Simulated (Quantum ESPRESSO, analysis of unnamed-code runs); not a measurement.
Computed results, one entry a study.

## Vibrations at H_i in ZnS (F-43m) from displaced atoms (Quantum ESPRESSO)

The cell holds 55 atoms: 27 Zn, 27 S and 1 H. Its edges and angles: a = 11.539 Å, b = 11.539 Å, c = 11.539 Å, α = 60.0°, β = 60.0°, γ = 60.0°. It derives from ZnS. Nearest the centre at fractional (0.292, 0.625, 0.625): H55 at 0.25 Å, S10 at 1.59 Å, Zn35 at 1.90 Å, S16 at 3.00 Å, S12 at 3.01 Å, S28 at 3.01 Å, Zn29 at 3.13 Å, Zn33 at 3.14 Å. The cell carries charge +1.

```yaml
method: Quantum ESPRESSO plane-wave DFT, PBE, GBRV 1.5 PBE potentials; relaxation of all atoms of a defect supercell at fixed charge in a uniform background (and 2 further levels or steps)
program: Quantum ESPRESSO 7.5 and analysis of the unnamed code runs 0.2.0
settings_of_one_run: cutoff 612.256 eV, 359 bands, valence S: 6.0, Zn: 20.0, H: 1.0 e, potential kinds S: us, Zn: us, H: us
cost: 37 runs, 83 min in all on 4 MPI ranks of Arm Neoverse V2, shared host (the runs of this entry)
notes: The cell carries charge +1 in a uniform background. Limits: harmonic modes at zero temperature, one cell at the zone centre, and PBE’s own bond lengths, which move frequencies by a few per cent; hydrogen in a bridge or a short hydrogen bond is strongly anharmonic, and modes on the outer displaced atoms depend on the cut.
atoms_displaced: 6
highest_modes: 2649, 405, 403, 235 cm⁻¹
highest_mode_lies_on: H55, share 0.97
```

The highest mode lies at 2649 cm⁻¹, with a share of 0.97 on H55. In the relaxed cell the nearest neighbours of H55 are S10 at 1.35 Å, Zn35 at 2.15 Å and Zn17 at 2.97 Å.

[Logs are printed without paths, hosts, clocks, repeated set-up lines and the standing remarks that a program may print on its own settings, such as how far it seeks lower states.]

[Hosts, paths, dates, database ids (printed as entryN), source tags and the programs' standing remarks are cut or masked in the printed files.]
